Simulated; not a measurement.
## V_B-H4 in BN (F-43m): charge-transition levels and formation energies

Wanted: the transition levels of a complex in BN (F-43m), from a cell of 64 host atoms with 1 B taken out and 4 H put in.

Program: an electronic-structure code. Level of theory: place-levels on r2SCAN runs: charge-transition levels and formation energies with image-charge correction and potential alignment at the atomic sites. Results are calculated unless marked as measured.

This is a report of a sequence of runs, with most program output left out.

### Step 1. The structure

The cell holds 67 atoms: 31 B, 32 N and 4 H. Its edges and angles: a = 7.219 Å, b = 7.219 Å, c = 7.219 Å, α = 90.0°, β = 90.0°, γ = 90.0°. It derives from BN (space group F-43m). Nearest the centre at fractional (0.500, 0.500, 0.500): H64 at 0.53 Å, H67 at 0.53 Å, H66 at 0.53 Å, H65 at 0.53 Å, N53 at 1.56 Å, N8 at 1.56 Å, N46 at 1.56 Å, N31 at 1.56 Å.

Structure file:

```xyz
67
Lattice="7.2195 0.0000 0.0000 0.0000 0.0000 -7.2195 0.0000 7.2195 0.0000" Properties=species:S:1:pos:R:3 pbc="T T T"
B     0.0000    0.0000    0.0000
B     0.0000    1.8049   -1.8049
B     1.8049    1.8049    0.0000
B     1.8049    0.0000   -1.8049
N     0.9024    2.7073   -0.9024
N     0.9024    0.9024   -2.7073
N     2.7073    0.9024   -0.9024
N     2.7073    2.7073   -2.7073
B     0.0000    3.6097    0.0000
B     0.0000    5.4146   -1.8049
B     1.8049    5.4146    0.0000
B     1.8049    3.6097   -1.8049
N     0.9024    6.3170   -0.9024
N     0.9024    4.5122   -2.7073
N     2.7073    4.5122   -0.9024
N     2.7073    6.3170   -2.7073
B     0.0000    0.0000   -3.6097
B     0.0000    1.8049   -5.4146
B     1.8049    1.8049   -3.6097
B     1.8049    0.0000   -5.4146
N     0.9024    2.7073   -4.5122
N     0.9024    0.9024   -6.3170
N     2.7073    0.9024   -4.5122
N     2.7073    2.7073   -6.3170
B     0.0000    3.6097   -3.6097
B     0.0000    5.4146   -5.4146
B     1.8049    5.4146   -3.6097
B     1.8049    3.6097   -5.4146
N     0.9024    6.3170   -4.5122
N     0.9024    4.5122   -6.3170
N     2.7073    4.5122   -4.5122
N     2.7073    6.3170   -6.3170
B     3.6097    0.0000    0.0000
B     3.6097    1.8049   -1.8049
B     5.4146    1.8049    0.0000
B     5.4146    0.0000   -1.8049
N     4.5122    2.7073   -0.9024
N     4.5122    0.9024   -2.7073
N     6.3170    0.9024   -0.9024
N     6.3170    2.7073   -2.7073
B     3.6097    3.6097    0.0000
B     3.6097    5.4146   -1.8049
B     5.4146    5.4146    0.0000
B     5.4146    3.6097   -1.8049
N     4.5122    6.3170   -0.9024
N     4.5122    4.5122   -2.7073
N     6.3170    4.5122   -0.9024
N     6.3170    6.3170   -2.7073
B     3.6097    0.0000   -3.6097
B     3.6097    1.8049   -5.4146
B     5.4146    1.8049   -3.6097
B     5.4146    0.0000   -5.4146
N     4.5122    2.7073   -4.5122
N     4.5122    0.9024   -6.3170
N     6.3170    0.9024   -4.5122
N     6.3170    2.7073   -6.3170
B     3.6097    5.4146   -5.4146
B     5.4146    5.4146   -3.6097
B     5.4146    3.6097   -5.4146
N     4.5122    6.3170   -4.5122
N     4.5122    4.5122   -6.3170
N     6.3170    4.5122   -4.5122
N     6.3170    6.3170   -6.3170
H     3.3026    3.3026   -3.3026
H     3.3026    3.9168   -3.9168
H     3.9168    3.9168   -3.3026
H     3.9168    3.3026   -3.9168
```

The host's dielectric constants go in as inputs: 4.61 for the electrons alone, 6.79 with the ions, computed on the host (DFPT, PBEsol, on the LDA cell), and a cell off the functional's own equilibrium shifts the ionic part.

The cell's shortest repeat is 7.2 Å.

### Step 2. The runs of each charge state

A transition level is the Fermi level at which two charge states cost the same, so each charge needs its own total energy, at its own relaxed structure.

Each atom starts 0.05 Å or so off its site in a random direction: a symmetric start keeps its symmetry, and would miss off-centre moves and Jahn–Teller distortions. Forces are taken at the zone centre alone. The cell holds 1 electron fewer than the neutral one, with a uniform background that keeps it neutral on the whole.

The sampling was tested on the host first: at the k-points planned (1x1x1 Gamma-centred) its energy lies 0.041 eV an atom from the dense-mesh value, so the final energies take a denser sampling.

One of the inputs; charge, spin and start change from state to state.

Contents of qp1.relax_smeared/input.yaml:

```yaml
crystal:
  lattice:
    - [3.60973039, 0.0, 0.0]
    - [0.0, 0.0, -3.60973039]
    - [0.0, 3.60973039, 0.0]
  atoms:
    - { symbol: B, position: [0.0, 0.0, 0.0] }
    - { symbol: B, position: [0.0, 0.5, 0.5] }
    - { symbol: B, position: [0.5, 0.0, 0.5] }
    - { symbol: B, position: [0.5, 0.5, 0.0] }
    - { symbol: "N", position: [0.25, 0.25, 0.75] }
    - { symbol: "N", position: [0.25, 0.75, 0.25] }
    - { symbol: "N", position: [0.75, 0.25, 0.25] }
    - { symbol: "N", position: [0.75, 0.75, 0.75] }
  supercell: [2, 2, 2]
  defects:
    - { vacancy: 56 }
    - { interstitial: { symbol: H, position: [0.45746, 0.45746, 0.45746] } }
    - { interstitial: { symbol: H, position: [0.45746, 0.54254, 0.54254] } }
    - { interstitial: { symbol: H, position: [0.54254, 0.45746, 0.54254] } }
    - { interstitial: { symbol: H, position: [0.54254, 0.54254, 0.45746] } }
total_charge: 1
basis:
  ecutwfc: 500
  xc_grid: 2
hamiltonian:
  xc: r2scan
kpoints:
  mp_grid: { grid: [1, 1, 1] }
scf:
  occupations: { method: fermi_dirac, width: 0.01 }
  max_iter: 80
output:
  forces: true
  charged_corrections:
    epsilon: 4.61
    static_epsilon: 6.79
    defect_position: [0.5, 0.5, 0.5]
relax:
  f_tol: 0.01
  max_steps: 80
  random_displacement: { amplitude: 0.05, seed: 7171 }
checkpoint:
  write: "../qp1.relax_smeared.run"
  compress: false
  write_wavefunctions: true
  write_every: 100000
```

Started as:

```console
$ dft run input.yaml --threads 4 --pin off --max-ram 8478MiB --backend cpu --events-out ev --progress --plain --runs-dir out
```

The relaxed structure is kept and the sampling changed to a 2×2×2 shifted mesh.

The run of this state that the levels use, under r2SCAN:

Contents of qp1.point/input.yaml:

```yaml
crystal:
  checkpoint: "../qp1.relax_smeared.run"
  host: checkpoint
total_charge: 1
basis:
  ecutwfc: 500
  xc_grid: 2
hamiltonian:
  xc: r2scan
kpoints:
  mp_grid: { grid: [2, 2, 2], shift: [0.5, 0.5, 0.5] }
scf:
  occupations: { method: fermi_dirac, width: 0.01 }
  max_iter: 80
output:
  forces: true
  eigenvalues: true
  charged_corrections:
    epsilon: 4.61
    static_epsilon: 6.79
    defect_position: [0.5, 0.5, 0.5]
  eigenstates: { localisation: true }
  populations: true
  band_densities: [{ bands: [v1, v1] }, { bands: [c1, c1] }]
  write_density: true
  write_potential: true
  volumetric_format: npy
  elf: true
checkpoint:
  read: "../qp1.relax_smeared.run"
  write: "../qp1.point.run"
  compress: false
  write_wavefunctions: false
  write_every: 100000
```

Relaxations under r2SCAN at the zone centre alone; times on 4 threads of AMD EPYC 9R45, shared host:

| charge | moment (μB) | occupations | outcome | steps | largest displacement against the far atoms (Å) | time |
| --- | --- | --- | --- | --- | --- | --- |
| +1 | 0 | fermi-dirac | converged | 7 | 0.42 | 12 s |
| 0 | 1 | fermi-dirac | converged | 8 | 0.24 | 32 s |

Single points under r2SCAN at a 2×2×2 shifted mesh; times on 4 threads of AMD EPYC 9R45, shared host:

| charge | moment (μB) | occupations | outcome | time |
| --- | --- | --- | --- | --- |
| +1 | 0 | fermi-dirac | converged | 11 s |
| 0 | 1 | fermi-dirac | converged | 23 s |

Distances (Å) from the ideal centre to the nearest atoms after relaxation with r2SCAN:

| charge | moment (μB) | 1. | 2. | 3. | 4. | 5. | 6. |
| --- | --- | --- | --- | --- | --- | --- | --- |
| 0 | 1 | H 0.73 | H 0.74 | H 0.74 | H 0.74 | N 1.79 | N 1.80 |
| +1 | 0 | H 0.81 | H 0.82 | H 0.85 | H 0.87 | N 1.75 | N 1.75 |

### Step 3. Placing the levels, r2SCAN

A charged cell interacts with its images and the background, and its potential has another zero than the host's. place-levels removes the first by a point-charge model, screened by the static dielectric constant since the ions have relaxed around the charge, and the second by comparing potentials at atoms far from the defect.

The host is a run of the defect-free crystal in the same cutoffs, grids and k-points, so that basis and sampling errors cancel in part in the differences. The host is run in a cell of 8 atoms on a matching mesh. Its band edges are searched through the zone by a band path, so the gap is smaller than, or equal to, that on the mesh. Chemical potentials are energies per atom of B (alpha-rhombohedral (B12)) and H (H2 molecule), run with the same functional and cutoff.

Contents of levels.point.yaml:

```yaml
host:
  run: host.point.run
states: [qp1.point.run, q0_M1.point.run]
geometry_from:
  qp1.point.run: qp1.relax_smeared.run
  q0_M1.point.run: q0_M1.relax_smeared.run
chemical_potentials:
  B:
    energy: -156.553983
    dataset: "<sha256 of the dataset>"
  H:
    energy: -15.945667
    dataset: "<sha256 of the dataset>"
epsilon: 4.61
static_epsilon: 6.79
vertical:
  - { from: qp1.point.run, to: qp1.point_neutral.run }
```

Started as:

```console
$ dft place-levels levels.point.yaml -- --threads 4 --pin off --max-ram 8478MiB
```

It took 0.16 s on 4 threads of AMD EPYC 9R45, shared host.

Levels between the charges placed, in eV above the valence top:

|  | gap (eV) | (+1/0) |
| --- | --- | --- |
| r2SCAN | 5.00 | 4.43 |

Corrections by state:

| charge | moment (μB) | image terms and alignment (eV) | band filling (eV) | ε used | over the lowest of its charge, as the program ranks them, band filling apart (eV) |
| --- | --- | --- | --- | --- | --- |
| +1 | 0.0 | 0.337 | - | 6.79 | 0.000 |
| 0 | 1.0 | 0.000 | - | - | 0.000 |

The charged structures listed were also run neutral, and place-levels reads from each pair, by the potential or the spins, how wide the charge is by which they differ; that can be the carrier of either run.

| charge | rms radius (Å) | spread where it is widest against the cell (Å) | wide from (Å) | reading |
| --- | --- | --- | --- | --- |
| +1 | 3.3 | 1.92 | 1.25 | wide |

The neutral runs of these pairs need not share the spin of the lowest neutral state, and very wide values only mean spread over the cell.

From the program's caveats on the states, each cut to its opening words:

- charge +1: it parts from the run at its places by a charge that spreads by about 1.9 Å along one vector (1.3 Å or more is wide), by its potential at epsilon 4.61, taken [...]
- charge +1: its displacements don't fall off away from the defect: farther atoms stand 0.011 Å off the host's places
- charge 0 (1 μB): its alignment with the host at atomic sites is doubtful: the mean over the far sites moves by -0.0792 eV from their farther parts to their nearer, more than [...]
- charge 0 (1 μB): flagged: stability check not made

The host's formation energy from the elements is -1.320 eV per atom; it sets how far the chemical potentials can move.

Limit set by the element alone; other compounds of these elements are not counted. Chemical potentials from the elements' reference states: B 0.00 eV, N -2.64 eV, H 0.00 eV. Formation energies (B-rich), with the Fermi level at the valence top and at the conduction bottom (gap 5.00 eV):

| charge | at valence top (eV) | at conduction bottom (eV) | correction included (eV) |
| --- | --- | --- | --- |
| +1 | 3.77 | 8.78 | 0.34 |
| 0 | 8.20 | 8.20 | 0.00 |

(Fermi level (eV), lowest formation energy (eV)): (0.00, 3.77), (0.45, 4.23), (0.91, 4.68), (1.36, 5.14), (1.82, 5.59), (2.27, 6.05), (2.73, 6.50), (3.19, 6.96), (3.64, 7.41), (4.09, 7.87), (4.55, 8.20), (5.00, 8.20)

Limit set by the element alone; other compounds of these elements are not counted. Chemical potentials from the elements' reference states: N 0.00 eV, B -2.64 eV, H 0.00 eV. Formation energies (N-rich), with the Fermi level at the valence top and at the conduction bottom (gap 5.00 eV):

| charge | at valence top (eV) | at conduction bottom (eV) | correction included (eV) |
| --- | --- | --- | --- |
| +1 | 1.13 | 6.14 | 0.34 |
| 0 | 5.56 | 5.56 | 0.00 |

```
Fermi level (eV)  lowest formation energy (eV)
            0.00                          1.13
            0.45                          1.59
            0.91                          2.04
            1.36                          2.50
            1.82                          2.95
            2.27                          3.41
            2.73                          3.86
            3.19                          4.32
            3.64                          4.77
            4.09                          5.23
            4.55                          5.56
            5.00                          5.56
```

### Step 4. The same at the relaxations' own k-points

The relaxations' own energies give the levels at their sampling, for comparison.

Contents of levels.relax_mesh.yaml:

```yaml
host:
  run: host.relax.run
states: [qp1.relax_smeared.run, q0_M1.relax_smeared.run]
chemical_potentials:
  B:
    energy: -156.553983
    dataset: "<sha256 of the dataset>"
  H:
    energy: -15.945667
    dataset: "<sha256 of the dataset>"
```

Started as:

```console
$ dft place-levels levels.relax_mesh.yaml -- --threads 4 --pin off --max-ram 8478MiB
```

It took 0.06 s on 4 threads.

Levels between neighbouring charges, in eV above the valence top:

|  | gap (eV) | (+1/0) |
| --- | --- | --- |
| the zone centre alone | 4.97 | 4.32 |
| a 2×2×2 shifted mesh | 5.00 | 4.43 |

Going from the zone centre alone to a 2×2×2 shifted mesh moves the levels that carry no band-filling term by up to 0.11 eV and formation energies against the elements by up to 0.18 eV.

### Step 5. Another choice

The levels are placed again with one choice changed, to see how much they rest on it.

levels.try0.yaml is levels.point.yaml with these lines changed:

```diff
+defect_position:
+  qp1.point.run: [0.62, 0.62, 0.62]
```

Started as:

```console
$ dft place-levels levels.try0.yaml -- --threads 4 --pin off --max-ram 8478MiB
```

Elapsed: 0.13 s, on 4 threads of AMD EPYC 9R45 (Zen 5), shared host.

The change: the charge placed away from the defect.

Levels in eV above the valence top; the changed ones are not the defect's:

|  | gap (eV) | (+1/0) |
| --- | --- | --- |
| changed | 5.00 | 4.40 |
| as set up | 5.00 | 4.43 |

The largest shift is 0.03 eV.

### Step 6. Outcome

| Quantity | Value |
| --- | --- |
| gap of the host | 5.00 eV (r2SCAN) |
| level (plus 1/0) | 4.43 eV above the valence top |
| lowest of the charges placed, just above the valence top (0.02 eV) | +1 |
| lowest of the charges placed, just below the conduction bottom (0.02 eV) | 0 |
| lowest formation energy at mid-gap of the charges run, B-rich | 6.28 eV |
| lowest formation energy at mid-gap of the charges run, N-rich | 3.63 eV |

Of the charges placed (0 and +1), the lowest changes at 4.43 eV (+1/0) above the valence top, in a gap of 5.00 eV. Charges above +1 and below 0 were not placed, so these runs say nothing of levels that involve them. States placed: +1 at 0 μB; 0 at 1 μB. Other spin states or structures, where not listed, weren't placed. H is taken at its element; compounds, which aren't counted here, bound the chemical potentials and would shift these formation energies. Going from the zone centre alone to a 2×2×2 shifted mesh moves the levels that carry no band-filling term by up to 0.11 eV and formation energies against the elements by up to 0.18 eV. The program doubts the alignment of potentials for at least one state, a sign that the cell is small. What this leaves open: the images are only 7.2 Å apart; r2SCAN makes the gap too small and tends to spread out bound carriers; where a gas molecule sets a chemical potential or the host's formation energy, its binding is uncorrected; force components of up to 0.13 eV/Å remain in a run at the final settings.

[Logs are printed without paths, hosts, clocks, repeated set-up lines and the standing remarks that a program may print on its own settings, such as how far it seeks lower states.]

[Hosts, paths, dates, database ids (printed as entryN), source tags and the programs' standing remarks are cut or masked in the printed files.]

[Where a table of states has a column of steps, it counts the stored structures, which are thinned; the runs took as many ionic steps or more.]

[A defect's name tells the site on which it was built; relaxed atoms can leave that site.]

[For some hosts the program warned that the k-mesh of the response run may be too coarse for force constants and the static dielectric constant; such warnings are not shown here.]
